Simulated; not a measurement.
## YAlSi with random displacements of 0.1 Å: spectral function in the small cell's zone

Aim: the bands of YAlSi with random displacements of 0.1 Å unfolded onto the small cell's zone, to see what atomic motion does to them.

Program: an electronic-structure code. Level of theory: DFT, LDA, plane-wave PAW, default files, scalar-relativistic. Results are calculated unless marked as measured.

## (1) Set-up

The cell holds 24 atoms: 8 Y, 8 Si and 8 Al. Cell: a = 7.943 Å, b = 7.943 Å, c = 7.990 Å, α = 104.6°, β = 104.6°, γ = 91.9°. It derives from YAlSi. How the cell was made: thermal; rms displacement (Å): 0.1.

## (2) Unfolding onto the small cell

The supercell folds the bands of 4 small cells together. Projecting each state on the small cell's wave vectors undoes that and gives the initial-state part of what angle-resolved photoemission maps, without matrix elements.

Input file input.yaml:

```yaml
crystal:
  lattice:
    - [-1.99738, 5.14915, -5.7085]
    - [-1.99738, 5.14915, 5.7085]
    - [7.98952, 0.0, 0.0]
  atoms:
    - { symbol: "Y", position: [0.5652208091, 0.8216979605, 0.3476382623] }
    - { symbol: "Y", position: [0.0643683314, 0.3180254568, 0.3463564915] }
    - { symbol: "Y", position: [0.5780683328, 0.8209508461, 0.8591779488] }
    - { symbol: "Y", position: [0.0654967737, 0.3159147393, 0.8362085063] }
    - { symbol: "Y", position: [0.935873886, 0.6732729047, 0.1354852235] }
    - { symbol: "Y", position: [0.4293482478, 0.1761492291, 0.1460827528] }
    - { symbol: "Y", position: [0.9372946005, 0.6859946176, 0.6587968887] }
    - { symbol: "Y", position: [0.425293177, 0.1788483041, 0.6609099066] }
    - { symbol: Si, position: [0.2800868855, 0.5225672307, 0.2071923162] }
    - { symbol: Si, position: [0.772120354, 0.0243473789, 0.1924562278] }
    - { symbol: Si, position: [0.2754324963, 0.5238221152, 0.6925178037] }
    - { symbol: Si, position: [0.7752063398, 0.0288005332, 0.704910055] }
    - { symbol: Si, position: [0.2195088383, 0.9774378643, 0.2945118846] }
    - { symbol: Si, position: [0.7094855274, 0.4747971557, 0.3068627193] }
    - { symbol: Si, position: [0.227242906, 0.9799175758, 0.8115158804] }
    - { symbol: Si, position: [0.7224611554, 0.4922869532, 0.8014185126] }
    - { symbol: Al, position: [0.5055655743, 0.5091800733, 0.0167056468] }
    - { symbol: Al, position: [0.9966552779, 0.00329478, 0.9912557873] }
    - { symbol: Al, position: [0.5000413673, 0.5043889528, 0.4917974358] }
    - { symbol: Al, position: [0.9967077046, 0.9900153308, 0.5017106036] }
    - { symbol: Al, position: [0.234645907, 0.7522376476, 0.993567057] }
    - { symbol: Al, position: [0.7531518764, 0.2505367073, 0.997338524] }
    - { symbol: Al, position: [0.2541994741, 0.7606051202, 0.5151438697] }
    - { symbol: Al, position: [0.7468343317, 0.253749045, 0.4842225218] }
kpoints:
  mp_grid: { grid: [4, 4, 4] }
scf:
  occupations: { method: fermi_dirac, width: 0.05 }
  n_extra_bands: 25
hamiltonian:
  xc: lda
  pseudopotentials: { kind: paw }
output:
  forces: true
  stress: true
  dos:
    projected:
      site_lists:
        "Y": [0, 1, 2, 3, 4, 5, 6, 7]
        Si: [8, 9, 10, 11, 12, 13, 14, 15]
        Al: [16, 17, 18, 19, 20, 21, 22, 23]
    de: 0.05
    e_range: [-30, 12]
    method: { smearing: { sigma: 0.1, scheme: gaussian } }
  eigenstates:
    kpoints:
      - [0.0, 0.0, 0.0]
      - [0.08333333, 0.08333333, 0.0]
      - [0.16666667, 0.16666667, 0.0]
      - [0.25, 0.25, 0.0]
      - [0.33333333, 0.33333333, 0.0]
      - [0.41666667, 0.41666667, 0.0]
      # [... 34 more points ...]
      - [-0.070794, -0.070794, 0.283176]
      - [-0.035397, -0.035397, 0.141588]
    e_range: [-9.0, 4.0]
    unfold: { supercell_matrix: [[-1, 0, -1], [-1, 0, 1], [2, 2, 0]] }
```

Started as:

```sh
dft run input.yaml --threads 8 --pin off --max-ram 12288MiB --backend cpu --events-out ev --progress --plain --runs-dir out
```

Numbers of over 12 decimals in the logs are rounded to 6 here.

The log of the run:

```text
scf.n_extra_bands = 25 over 72 filled bands (N_el = 144.0): the run solves 97 bands
Engine: dft, aarch64-unknown-linux-gnu
Pseudopotentials: kind: paw
Pseudopotential: Y, paw, valence charge 11, recommended cutoff 420 eV (normal), Y.paw
Pseudopotential: Si, paw, valence charge 4, recommended cutoff 420 eV (normal), Si.paw
Pseudopotential: Al, paw, valence charge 3, recommended cutoff 420 eV (normal), Al.paw
Functional definition: SPW92
  exchange = slater_x
  correlation = pw_c
Crystal: 24 atoms, lattice volume = 469.687 Å³
Basis set: ecut = 420 eV, 9245 PW (Γ)
Bands: 97, of which v1, the nominal top of the filled ones, is band 72 counted from 1 (71 counted from 0)
Symmetry: 1 space group operations
Space group: P1 (ITA 1), of the structure as read, at distance tolerance 7.8e-5 Å
k-points: 36 of 64 (time reversal used)
Non-local potential: Y, projectors of the file, l = 0: 3, l = 1: 2, l = 2: 2, l = 3: 1
Non-local potential: Si, projectors of the file, l = 0: 2, l = 1: 2, l = 2: 2
Non-local potential: Al, projectors of the file, l = 0: 2, l = 1: 2, l = 2: 1
PAW form: soft (Blöchl's): semilocal exchange-correlation on the pseudo side does not see the compensation charge
PAW frozen core: Y, regenerated for the run's functional, and the local potential with it (the file was generated under x = pbe(κ = 0.804, μ = 0.219515), c = pbe(β = 0.066725))
PAW frozen core: Si, regenerated for the run's functional, and the local potential with it (the file was generated under x = pbe(κ = 0.804, μ = 0.219515), c = pbe(β = 0.066725))
PAW frozen core: Al, regenerated for the run's functional, and the local potential with it (the file was generated under x = pbe(κ = 0.804, μ = 0.219515), c = pbe(β = 0.066725))
PAW one-centre angular grid: Y, 590 points (default); XC on 64 Gauss nodes
PAW one-centre angular grid: Si, 110 points (default); XC on 64 Gauss nodes
PAW one-centre angular grid: Al, 110 points (default); XC on 64 Gauss nodes
Initial density: superposition of atomic densities (neutral atoms: chi_scale 0, normalization atom), corrected by the library's trained network
Initial wavefunctions: pseudopotential atomic-orbital guess
Functional: x = slater, c = lda
SCF iter   1: F=—  HF=-38952.404022 eV  |F-HF|=—  |Δ(HF+E_count)|=         —  Δρ=4.93e-3  dr2=7.13e-2  ethr=1.77e-3  ⟨swp⟩=6.1  Hψ=14710  notcnv=0  defer=90
preconditioner: auto → Kerker (q_TF=auto, 2.240 Å⁻¹)  [metal: Δε(μ)=0.019 eV  Ē_g=5.872 eV  σ=0.050 eV  W_gap=0.09  n_scr=84 (ndim 8)  ℏωp=15.3 eV  f_vac=0.000  D(μ)=9.69/eV (n_scr^D=58)]
SCF iter   2: F=—  HF=-38952.397287 eV  |F-HF|=—  |Δ(HF+E_count)|=   6.74e-3  Δρ=2.77e-3  dr2=2.43e-2  ethr=4.95e-5  ⟨swp⟩=1.9  Hψ=4645  notcnv=0  defer=275
SCF iter   3: F=—  HF=-38952.392282 eV  |F-HF|=—  |Δ(HF+E_count)|=   5.00e-3  Δρ=3.42e-4  dr2=6.40e-4  ethr=1.68e-5  ⟨swp⟩=2.8  Hψ=5633  notcnv=0  defer=275
SCF iter   4: F=—  HF=-38952.392130 eV  |F-HF|=—  |Δ(HF+E_count)|=   1.51e-4  Δρ=7.02e-5  dr2=2.37e-5  ethr=4.45e-7  ⟨swp⟩=2.2  Hψ=4027  notcnv=0  defer=275
SCF iter   5: F=—  HF=-38952.392248 eV  |F-HF|=—  |Δ(HF+E_count)|=   1.17e-4  Δρ=1.16e-5  dr2=7.69e-7  ethr=1.64e-8  ⟨swp⟩=2.5  Hψ=5455  notcnv=0  defer=275
SCF iter   6: F=-38952.392247 eV  HF=-38952.392247 eV  |F-HF|=4.15e-8  |Δ(HF+E_count)|=   1.67e-7  Δρ=2.65e-6  dr2=6.46e-8  ethr=6.94e-11  ⟨swp⟩=13.1  Hψ=15785  notcnv=0
SCF 1 converged in 6 iterations: F = -38952.392247 eV  dr2 = 6.46e-8
  greatest PAW one-centre occupation: 0.992 electrons in one spin orbital (limit 2), on the Y atom at site 2 (counted from 0), in its partial waves of l = 0
NSCF: frozen V_eff on 42 k-points
SCF converged after 6 iterations
Free energy (F): -38952.392247 eV
Harris-Foulkes:  -38952.392247 eV  (|F-HF|=4.15e-8)
Internal energy: -38952.313607 eV  (E = F + TS)
E sigma→0 (E₀):  -38952.352927 eV
Entropy (-TS):   -0.078640 eV (-3.277 meV/atom)
Fermi energy:    9.744909 eV
--- Per-component energies (eV) ---
  E_band       = -647.686797
  E_kinetic    = 2969.747244
  E_local      = -5174.780118  (includes V_loc(G=0)·N_el)
  E_nonlocal   = 731.967538
  E_hartree    = 1774.881682
  E_xc         = -2140.245673
  E_vxc        = -2217.421213  (∫ρ·V_xc dr)
  E_paw        = -29229.751373  (= ΣΔE_a)
  E_vpaw       = -506.968953  (= ΣTr[D̂ρ^β])
  E_aug_tail   = 0.000028  (compensation charges beyond the density's cutoff)
  E_ewald      = -7887.889998
  E_core_change = 3.757064  (= ΣΔE_core)
  E_smearing   = -0.078640  (= −TS)
  E_closure    = -0.000000  (closes the sum)
  Σ components = -38952.392247   (vs F -38952.392247, Δ=0.00e0)
--- Forces (eV/Å), atoms counted from 1 ---
  atom   1  Y     -0.02708470     0.25786925     0.08512962
  atom   2  Y     -0.10009828     0.09760860    -0.08717236
  atom   3  Y     -0.49634433    -0.50655946     0.51484889
  atom   4  Y      0.30436969     0.32124213     0.22737142
  atom   5  Y      1.17178240     0.17926843     0.45446480
  atom   6  Y      0.36455816     0.23930224     0.21384822
  atom   7  Y     -0.23995376    -0.54769381     0.14901146
  atom   8  Y     -0.56744580     0.41205870    -0.08321267
  atom   9  Si    -0.36994027    -0.24520119     0.43862152
  atom  10  Si     0.50917138     0.23541881    -0.16392177
  atom  11  Si     0.35027994     0.18812762    -0.01509573
  atom  12  Si    -0.46493614    -0.18363002     0.09230602
  atom  13  Si     0.28864076     0.00501014    -0.11494831
  atom  14  Si    -0.92379510     0.93088679    -0.55652776
  atom  15  Si    -0.59762375    -0.21530194    -0.05083630
  atom  16  Si    -0.19345545    -0.81485143    -0.63808420
  atom  17  Al    -0.59102773    -0.38252546     0.05326517
  atom  18  Al     0.47540762     0.02569178    -0.04649008
  atom  19  Al     0.90427532    -0.22734844     0.12757890
  atom  20  Al    -0.40574687     0.16782648     0.24760793
  atom  21  Al     0.16092499     0.34965741    -0.72073286
  atom  22  Al     0.04814484     0.12356767     0.31925574
  atom  23  Al    -0.43303230    -0.19313919    -0.18173480
  atom  24  Al     0.83294660    -0.21729696    -0.26454167
  max |Σ_I F_I| component: 1.72e-5 eV/Å
--- Stress (GPa, compression-positive) ---
       -2.938909       0.151840      -0.041374
        0.151840      -3.561473      -0.219715
       -0.041374      -0.219715      -3.497596
  P = ⅓ Tr σ = -3.3327 GPa (-33.327 kbar)
--- Band table (eV; the first three rows and the last of 36) ---
  k-point 0: bands = [... 68 lower, 8.7634, 9.0543, 9.2560, 9.2777, 9.5885, 10.5730, 10.6084, 10.7431, ... 21 higher]
  k-point 1: bands = [... 68 lower, 8.9968, 9.5936, 9.6327, 9.7602, 9.8137, 9.9564, 10.4351, 10.4522, ... 21 higher]
  k-point 2: bands = [... 68 lower, 8.9439, 9.0087, 9.0350, 9.0950, 9.9247, 10.1549, 10.3759, 10.4541, ... 21 higher]
  k-point 35: bands = [... 68 lower, 8.6766, 8.7362, 9.3236, 9.4289, 10.1810, 10.2840, 10.8264, 10.9583, ... 21 higher]
```

It took 63 s on 8 threads of Arm Neoverse V2, shared host; peak memory 3.4 GiB.

This step gave:

* free energy: -38952.3922 eV
* energy at zero smearing: -38952.3529 eV
* smearing term TS: 0.07864 eV
* Fermi energy: 9.745 eV
* symmetry operations: 1
* pressure: -3.333 GPa
* zero of energy: Fermi level
* share of occupied states in no projected shell: 0.006 of the occupied states in the window
* DOS at the Fermi level: 9.831 states/eV/cell

A(k,E), total over k along the path and E. Zero: Fermi level.

Ten even steps from '0' (0.04 eV⁻¹) to '9' (3.64 eV⁻¹), each cell a mean:
```
687763455545555543223986311478
465773354245544564469773222147
535755421234455567556347655324
465454411133214455896656412579
456545333321344444421111454675
124334345312451111110000123263
244333211244452222221100112445
443342234455535553566422468723
555545544445545546322488776468
653432232345456776765666521126
653121257553345676787443100022
322003554422444345224545410040
322212332322213211453101352210
022454135353120002235100015410
112223311212331121001410002521
223333200000222210000230003455
000110200001100000000032123011
000000020012000000000004551000
000000034441000000000001210000
000000223322210000000001220000
222222100100122210000014554100
000000012200000021000152013521
```
Columns: k along the path (Å⁻¹) from 0 to 4.31 (not evenly spaced); rows upwards: E (eV) from -8.7 to 3.13.

Peaks of A(k,E) at the labelled points: for each region the eleven nearest the zero at most, each over 6 % of that point's highest, and the highest may be left out; weight and spread sum the levels within three half widths or 0.3 eV, so near peaks share levels. Peaks of the spectral function, the first 40 of 63 rows:

```tsv
point	weight on	E (eV)	A (1/eV)	weight near the peak	rms spread of levels (eV)
Γ	total	-5.08	1.6	0.981	0.054
Γ	total	-3.36	1.879	1.024	0.052
Γ	total	-2.46	2.562	2.515	0.311
Γ	total	-1.8	3.31	3.038	0.253
Γ	total	-1.3	2.341	2.966	0.256
Γ	total	-0.7	1.872	1.953	0.303
Γ	total	0.88	2.329	2.032	0.155
Γ	total	1.08	2.384	2.032	0.155
Γ	total	1.94	2.558	1.981	0.154
Γ	total	2.82	2.21	2.168	0.246
Γ	total	3.1	2.167	2.09	0.21
Y	total	-4.26	2.704	1.966	0.104
Y	total	-2	1.984	2.005	0.242
Y	total	-1.56	2.37	2.992	0.335
Y	total	-1.32	2.221	2.053	0.205
Y	total	-0.34	1.921	0.989	0.055
Y	total	0.42	2.158	1.907	0.195
Y	total	0.76	2.2	2.046	0.229
Y	total	1.56	2.079	1.279	0.242
Y	total	2.24	4.634	3.891	0.254
Y	total	2.82	2.687	4.053	0.398
C_0	total	-8.6	1.514	0.912	0.04
C_0	total	-7.06	2.961	1.946	0.051
C_0	total	-4.04	2.876	1.963	0.105
C_0	total	-2.66	4.384	2.955	0.104
C_0	total	-1.16	2.711	1.987	0.139
C_0	total	0.38	2.979	1.969	0.096
C_0	total	2.28	1.882	2.016	0.301
C_0	total	2.88	2.596	2.814	0.316
SIGMA_0	total	-8.6	1.514	0.912	0.04
SIGMA_0	total	-7.06	2.961	1.946	0.051
SIGMA_0	total	-4.04	2.876	1.963	0.105
SIGMA_0	total	-2.66	4.384	2.955	0.104
SIGMA_0	total	-1.16	2.711	1.987	0.139
SIGMA_0	total	0.38	2.979	1.969	0.096
SIGMA_0	total	2.28	1.882	2.016	0.301
SIGMA_0	total	2.88	2.596	2.814	0.316
Z	total	-3.74	2.768	2.006	0.137
Z	total	-2.34	3.969	3.849	0.184
Z	total	-2.16	3.902	3.961	0.203
```

The DOS has structure finer than the step of the table below, so its rows give means over 1 eV, whole bins alone (the curve runs from -24.2 to 2.92 eV). Peaks (eV: height): total -22.3: 129, -1.6: 20.3; Si 3p -3.7: 4.40, -3.2: 4.49, -2.5: 6.30, -1.6: 6.66; Y 4d -1.3: 7.50, 0.8: 9.17, 1.5: 9.48, 2.0: 9.93; Al 3p -8.0: 1.88, -3.7: 2.89, -1.7: 5.14, 1.9: 2.19; Si 3s -9.7: 1.78, -8.0: 3.08, -7.2: 2.56, 2.7: 1.26.

* holds the states left over by the projection beside any projected weight of its own. DOS against E, zero at the Fermi level; means over each step; 7 of 9 lines; values in states/eV/cell:

```tsv
E (eV)	total	Si 3p	Y 4d	Al 3p	Si 3s	Al 3s	Y 5s
-23	0.758	0.0110	0.00238	0.0104	0.00303	0.00153	0.00129
-22	47.2	0.475	0.124	0.418	0.0797	0.0550	0.0658
-21	0	0	0	0	0	0	0
-20	0	0	0	0	0	0	0
-19	0	0	0	0	0	0	0
-18	0	0	0	0	0	0	0
-17	0	0	0	0	0	0	0
-16	0	0	0	0	0	0	0
-15	0	0	0	0	0	0	0
-14	0	0	0	0	0	0	0
-13	0	0	0	0	0	0	0
-12	0	0	0	0	0	0	0
-11	0.0260	6.6e-4	5.6e-4	3.8e-4	0.00888	0.00668	0.00872
-10	3.07	0.190	0.114	0.344	1.10	0.741	0.532
-9	4.98	0.355	0.380	1.19	1.86	0.730	0.350
-8	5.88	0.241	0.709	1.58	2.72	0.294	0.217
-7	3.70	0.597	0.598	0.415	1.37	0.597	0.0625
-6	2.76	0.830	0.388	0.498	0.236	0.661	0.102
-5	8.18	2.68	1.23	1.29	0.826	1.60	0.401
-4	7.50	2.83	1.20	1.75	0.564	0.580	0.444
-3	10.4	4.62	1.93	2.25	0.410	0.392	0.543
-2	15.1	5.05	4.33	4.00	0.251	0.607	0.427
-1	14.3	4.89	5.78	2.41	0.212	0.462	0.183
0	7.45	2.09	3.55	0.863	0.175	0.393	0.0905
1	13.4	1.64	7.61	1.44	0.371	0.913	0.495
2	16.0	1.46	8.67	1.83	0.642	1.46	0.507
```

Simulated valence spectra by photon energy, shown to 13 eV, since a deeper line would dwarf them at some energies; the 100 % can be that line's tail at the edge; this run's widths, added to any smearing of the DOS itself: Gaussian 0.3 eV, Lorentzian 0.05 eV. Table of intensity by binding energy, zero at the Fermi level; values in % of the maximum within 13 eV:

```tsv
binding energy (eV)	21.2 eV	60 eV	1486.7 eV	2984.3 eV	5414.7 eV
-1.0	0.416	0.428	0.488	0.546	0.487
-0.5	1.01	0.918	1.09	1.16	0.982
0.0	30.9	22.9	30.5	31.2	25.1
0.5	52.5	44.4	52.4	53.2	42.3
1.0	81.1	72.7	79.7	79.2	61.5
1.5	98.3	99.0	99.2	99.3	78.4
2.0	55.3	74.6	64.2	68.7	60.0
2.5	42.7	77.8	58.5	65.5	60.7
3.0	27.6	60.2	43.1	50.7	49.9
3.5	19.1	49.8	33.4	40.7	41.9
4.0	18.9	46.6	37.1	47.9	50.7
4.5	18.4	44.6	41.4	56.6	61.9
5.0	19.2	51.9	48.4	67.2	73.9
5.5	14.7	37.4	35.4	49.1	54.2
6.0	5.34	15.0	14.0	19.4	21.1
6.5	7.43	22.4	22.0	31.2	34.2
7.0	8.68	23.6	32.0	49.0	56.4
7.5	12.2	34.7	47.2	72.8	84.5
8.0	11.9	42.0	53.9	84.5	99.6
8.5	9.90	40.7	49.9	78.8	93.5
9.0	6.92	34.0	41.6	67.0	80.9
9.5	4.84	29.4	37.4	61.6	75.5
10.0	2.65	20.7	28.4	48.6	61.7
10.5	0.518	4.22	6.33	11.1	14.5
11.0	0.0785	0.373	0.599	1.01	1.23
11.5	-	0.226	0.411	0.694	0.834
12.0	-	0.172	0.355	0.604	0.723
12.5	-	0.145	0.335	0.577	0.689
```

Maxima picked by a test of local sharpness, so broad peaks and shoulders can be missing; peaks within 0.45 eV of a curve's cut are left out. Valence peaks, by row:

```tsv
photon energy (eV)	binding energy (eV)	height (% of the maximum within 13 eV)	main shell	its share (%)
21.2	7.3	13.13	Y 4d	87.19
21.2	6.5	7.532	Y 4d	82.6
21.2	5.25	19.59	Y 4d	85.52
21.2	4.75	20.19	Y 4d	85.23
21.2	3.7	19.88	Y 4d	86.35
21.2	1.35	100	Y 4d	95.71
21.2	0.25	50.21	Y 4d	96.55
60	22.2	954.8	Y 4p	98.38
60	9.65	30.36	Si 3s	50.98
60	8.1	42.51	Si 3s	62.42
60	6.55	22.82	Si 3p	36.89
60	4.75	54.27	Si 3p	43.26
60	3.7	52.95	Si 3p	56.21
60	2.55	78.65	Si 3p	61.26
60	1.6	100	Si 3p	51.96
1487	22.2	4928	Y 4p	99.81
1487	9.7	39.5	Si 3s	58.37
1487	8.05	54.04	Si 3s	74.05
1487	6.55	22.56	Al 3s	39.98
1487	4.8	50.59	Al 3s	28.54
1487	2.55	58.71	Y 4d	49.33
1487	1.4	100	Y 4d	71.49
2984	22.2	9034	Y 4p	99.87
2984	9.7	66	Si 3s	59.25
2984	8.05	84.81	Si 3s	80.04
2984	6.55	32.11	Al 3s	46.11
2984	4.8	70.44	Al 3s	33.66
2984	2.6	65.96	Y 4d	39.44
2984	1.4	100	Y 4d	65.03
5415	22.2	10875	Y 4p	99.88
5415	9.7	81.96	Si 3s	58.23
5415	8.05	100	Si 3s	82.83
5415	6.55	35.33	Al 3s	49.75
5415	4.8	77.7	Al 3s	36.23
5415	2.65	61.93	Y 4d	26.9
5415	1.45	78.68	Y 4d	53.75
```

Shapes are the site's partial DOS without matrix elements, which overweights lines from ligand s bands. Table of intensity by emission energy less the core level's binding energy, zero at the Fermi level; read off at these points; 7 of 11 lines; values in % of the unpolarised maximum:

```tsv
emission energy less the core level's binding energy (eV)	Y L-beta2	Si K-beta	Si K-beta, E along x	Si K-beta, E along y	Si K-beta, E along z	Si L2,3	Al K-beta
-24.0	0.503	0.336	0.262	0.426	0.320	0.00528	0.347
-23.0	1.04	1.73	1.22	2.35	1.63	0.0872	1.94
-22.0	1.59	6.57	4.94	8.46	6.30	2.34	8.17
-21.0	0.797	0.630	0.497	0.778	0.615	0.00884	0.657
-20.0	0.577	0.279	0.241	0.325	0.271	0.00639	0.285
-19.0	0.558	0.219	0.203	0.240	0.213	0.00668	0.221
-18.0	0.599	0.211	0.205	0.222	0.206	0.00772	0.216
-17.0	0.675	0.224	0.225	0.229	0.220	0.00937	0.234
-16.0	0.783	0.252	0.258	0.251	0.246	0.0118	0.270
-15.0	0.934	0.294	0.308	0.287	0.287	0.0157	0.328
-14.0	1.15	0.356	0.381	0.342	0.346	0.0219	0.420
-13.0	1.47	0.452	0.493	0.426	0.435	0.0335	0.576
-12.0	2.02	0.617	0.688	0.577	0.584	0.0600	0.887
-11.0	3.18	1.06	1.18	1.07	0.942	0.343	1.85
-10.0	6.14	4.25	4.53	4.95	3.28	40.3	10.6
-9.0	11.2	7.34	9.55	5.05	7.42	66.4	29.9
-8.0	16.2	7.00	10.0	3.07	7.88	99.8	37.8
-7.0	17.4	12.4	29.1	3.10	5.06	51.0	14.7
-6.0	19.9	20.6	38.6	8.38	14.9	7.68	16.9
-5.0	29.4	47.5	48.8	29.1	64.6	29.4	33.3
-4.0	37.8	56.5	51.1	53.2	65.1	21.0	46.3
-3.0	55.3	83.0	71.6	111	66.7	14.1	60.7
-2.6	66.9	92.4	78.0	132	67.1	15.9	71.1
-2.5	70.0	92.4	78.3	130	68.4	15.1	74.4
-2.0	87.0	91.3	74.6	111	87.9	8.10	94.4
-1.5	99.2	99.8	68.5	123	107	7.24	94.3
-1.4	99.9	98.9	66.8	125	105	7.11	89.2
-1.0	95.2	85.4	58.2	116	81.9	7.10	62.0
0.0	53.4	30.5	21.8	30.1	38.0	3.93	17.4
1.0	19.5	5.04	3.77	5.69	5.49	0.0262	3.13
```

Window up to 2.9 eV. Shell moments, by row:

```tsv
element	shell	occupied states an atom	centre of occupied part (eV)	rms width of occupied part (eV)	centre up to the window's top (eV)	rms width up to the window's top (eV)
Al	3s	0.8628	-5.658	3.149	-3.284	4.356
Al	3p	2.079	-4.37	3.96	-3.023	4.334
Si	3s	1.216	-7.267	2.715	-5.899	4.144
Si	3p	3.01	-3.342	3.351	-2.574	3.555
Y	5s	0.4215	-5.715	3.847	-3.375	4.76
Y	4p	5.842	-22.21	0.1286	-22.21	0.1286
Y	5p*	0.2277	-3.493	2.847	0.05681	3.115
Y	4d	2.34	-2.718	2.776	-0.3172	2.948
```

Shapes are the site's partial DOS without matrix elements, which overweights lines from ligand s bands. Emission peaks, by row, the first 40 of 44 rows:

```tsv
line	energy (eV)	height (%)
Y L-beta2	-1.35	100
Si K-beta	-22.25	8.471
Si K-beta	-2.55	92.62
Si K-beta	-1.5	100
Si K-beta, E along x	-22.25	6.215
Si K-beta, E along x	-8.8	9.865
Si K-beta, E along x	-6.4	41.15
Si K-beta, E along x	-5.2	50.08
Si K-beta, E along x	-2.5	78.37
Si K-beta, E along y	-22.25	11.29
Si K-beta, E along y	-2.6	132.4
Si K-beta, E along y	-1.3	125.8
Si K-beta, E along z	-22.25	7.913
Si K-beta, E along z	-8.4	8.616
Si K-beta, E along z	-4.8	67.01
Si K-beta, E along z	-3.55	74.14
Si K-beta, E along z	-1.55	108.3
Si L2,3	-9.6	56.4
Si L2,3	-8	100
Si L2,3	-4.8	31.35
Si L2,3	-2.65	16.13
Si L2,3	-0.7	8.118
Al K-beta	-22.25	10.88
Al K-beta	-8.3	39.97
Al K-beta	-1.75	100
Al K-beta, E along x	-22.25	10.55
Al K-beta, E along x	-8.55	55.15
Al K-beta, E along x	-6.45	18.78
Al K-beta, E along x	-5.15	28.7
Al K-beta, E along x	-2.6	70.84
Al K-beta, E along y	-22.3	14.53
Al K-beta, E along y	-7.95	21.97
Al K-beta, E along y	-1.65	189.6
Al K-beta, E along z	-22.25	7.548
Al K-beta, E along z	-8.15	51.23
Al K-beta, E along z	-4.7	39.66
Al K-beta, E along z	-3.45	51.41
Al K-beta, E along z	-1.9	63.78
Al L2,3	-22.25	5.615
Al L2,3	-9.7	60.7
```

[end of part 1 of 2]

[Logs are printed without paths, hosts, clocks, repeated set-up lines and the standing remarks that a program may print on its own settings, such as how far it seeks lower states.]

[Hosts, paths, dates, database ids (printed as entryN), source tags and the programs' standing remarks are cut or masked in the printed files.]

[Maps of the electrostatic potential energy from the program leave out the sawtooth potential of an applied field or a dipole correction, so their vacuum need not be flat; work functions include it.]
